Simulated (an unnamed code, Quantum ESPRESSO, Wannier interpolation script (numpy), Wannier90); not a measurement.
# Berry curvature and Hall response of FeCo, part 2 of 2

Aim: the intrinsic anomalous Hall and Nernst conductivities of FeCo, and how far they are converged.

Quantum ESPRESSO and Wannier90; PBE, plane waves, spinors with spin–orbit coupling; Wannier interpolation.

So far. Step 2 (The state with spin–orbit coupling): The run ends ferromagnetic, in the typed pattern.

### Step 7. Check of the interpolation

Level of this step: PBE plane-wave DFT on spinors with spin-orbit coupling, PseudoDojo norm-conserving fully relativistic potentials; Wannier interpolation (Wannier90).

Before any sum the model is held against the path.

The input, w.win:

```
(the same file with)
geninterp = true
```

Launch:

```sh
$ OMP_NUM_THREADS=1 postw90.x w > geninterp.out
```

The program printed:

```text
[excerpt: banners, tables of k-points and intermediate centres left out]
                                    SYSTEM
                                    ------
                              Lattice Vectors (Ang)
                    a_1     2.857000   0.000000   0.000000
                    a_2     0.000000   2.857000   0.000000
                    a_3     0.000000   0.000000   2.857000
                   Unit Cell Volume:      23.32012  (Ang^3)
                        Reciprocal-Space Vectors (Ang^-1)
                    b_1     2.199225   0.000000   0.000000
                    b_2     0.000000   2.199225   0.000000
                    b_3     0.000000   0.000000   2.199225
 *----------------------------------------------------------------------------*
 |   Site       Fractional Coordinate          Cartesian Coordinate (Ang)     |
 +----------------------------------------------------------------------------+
 | fe   1   0.50000   0.50000   0.50000   |    1.42850   1.42850   1.42850    |
 | co   1   0.00000   0.00000   0.00000   |    0.00000   0.00000   0.00000    |
 *----------------------------------------------------------------------------*
 *-------------------------------- POSTW90 -----------------------------------*
 |  Number of Wannier Functions               :                36             |
 |  Number of electrons per state             :                 1             |
 |  Scissor shift applied to conduction bands :             0.000             |
 |  Number of valence bands                   :       not defined             |
 |  Fermi energy (eV)                         :             0.000             |
 |  Output verbosity (1=low, 5=high)          :                 1             |
 |  Timing Level (1=low, 5=high)              :                 1             |
[... cut ...]
 |  Global interpolation k-points defined     :                 F             |
 *----------------------------------------------------------------------------*
 *----------------------------------------------------------------------------*
 *------------------------Generic Band Interpolation--------------------------*
 |  Compute Properties at given k-points      :                 T             |
 |  Calculate band gradients                  :                 F             |
 |  Write data into a single file             :                 T             |
 *----------------------------------------------------------------------------*
 *---------------------------------- K-MESH ----------------------------------*
 +----------------------------------------------------------------------------+
 |                    Distance to Nearest-Neighbour Shells                    |
 |                    ------------------------------------                    |
 |          Shell             Distance (Ang^-1)          Multiplicity         |
 |          -----             -----------------          ------------         |
 +----------------------------------------------------------------------------+
 | The b-vectors are chosen automatically                                     |
 | The following shells are used:                       1                     |
 +----------------------------------------------------------------------------+
 |                        Shell   # Nearest-Neighbours                        |
 |                        -----   --------------------                        |
 |                          1               6                                 |
 +----------------------------------------------------------------------------+
 | Completeness relation is fully satisfied [Eq. (B1), PRB 56, 12847 (1997)]  |
 +----------------------------------------------------------------------------+
 |                  b_k Vectors (Ang^-1) and Weights (Ang^2)                  |
 |                  ----------------------------------------                  |
 |            No.         b_k(x)      b_k(y)      b_k(z)        w_b           |
 |            ---        --------------------------------     --------        |
 +----------------------------------------------------------------------------+
 |                           b_k Directions (Ang^-1)                          |
 |                           -----------------------                          |
 |            No.           x           y           z                         |
 |            ---        --------------------------------                     |
 +----------------------------------------------------------------------------+
 Reading restart information from file w.chk :
 written on   at 19:21:57 ... done
 *---------------------------------------------------------------------------*
 |                      Generic Band Interpolation routines                  |
 *---------------------------------------------------------------------------*
 |                                All done.                                  |
 *---------------------------------------------------------------------------*
 *===========================================================================*
 *===========================================================================*
 All done: postw90 exiting
```

Wannier model against the run's bands. Electronic bands along the path, in eV, zero at the Fermi level; # counts the bands kept:

```csv
point,#14,#15,#16,#17,#18,#19,#20,#21
Γ,-1.12,-1.11,-1.06,-1.02,0.82,0.82,1.51,1.55
halfway,-1.39,-1.21,-1.17,-0.84,0.19,0.56,0.61,1.03
X,-1.19,-1.12,-1.12,-0.98,-0.86,-0.38,-0.28,-0.25
halfway,-1.61,-1.30,-1.27,-0.66,-0.53,0.21,0.25,1.14
M,-0.83,-0.33,-0.33,-0.31,-0.31,0.50,0.56,0.83
halfway,-1.73,-1.46,-0.98,-0.93,0.05,0.39,0.51,0.90
Γ,-1.12,-1.11,-1.06,-1.02,0.82,0.82,1.51,1.55
halfway,-1.96,-1.67,-1.65,-1.04,0.72,0.76,0.93,0.94
R,-2.00,-1.97,-1.97,0.61,0.61,1.58,1.58,8.59
halfway,-1.85,-1.79,-1.75,0.45,0.66,0.71,1.04,1.11
X,-1.19,-1.12,-1.12,-0.98,-0.86,-0.38,-0.28,-0.25
```

The same for DFT:

```csv
point,#14,#15,#16,#17,#18,#19,#20,#21
Γ,-1.12,-1.11,-1.06,-1.02,0.82,0.82,1.51,1.55
X,-1.19,-1.12,-1.12,-1.00,-0.87,-0.38,-0.28,-0.25
M,-0.83,-0.31,-0.31,-0.29,-0.29,0.51,0.56,0.83
Γ,-1.12,-1.11,-1.06,-1.02,0.82,0.82,1.51,1.55
R,-2.01,-1.98,-1.98,0.61,0.61,1.58,1.58,7.38
X,-1.19,-1.12,-1.12,-1.00,-0.87,-0.38,-0.28,-0.25
```

This step gave:

```
miss along the path near the Fermi energy, r.m.s.  : 0.0083 eV
miss along the path near the Fermi energy, largest : 0.085 eV
```

### Step 8. Summary of results

- Hall conductivities: none obtained

**Reading.** No Hall value is taken from this chain: it ended before the sums over the zone.

[Logs and program files are shortened in this print: banners, set-up blocks, solver, clock and traceback lines can be left out without a mark of their own.]

[Logs are printed without paths, hosts, clocks, repeated set-up lines and the standing remarks that a program may print on its own settings, such as how far it seeks lower states.]

[Hosts, paths, dates, database ids (printed as entryN), source tags and the programs' standing remarks are cut or masked in the printed files.]

[Where a cell is said to come from a database of computed structures, the database is the Materials Project.]

[Lattice constants of own cells that a recipe calls measured were typed without a cited source.]

[This study's Quantum ESPRESSO runs used version 7.5.]
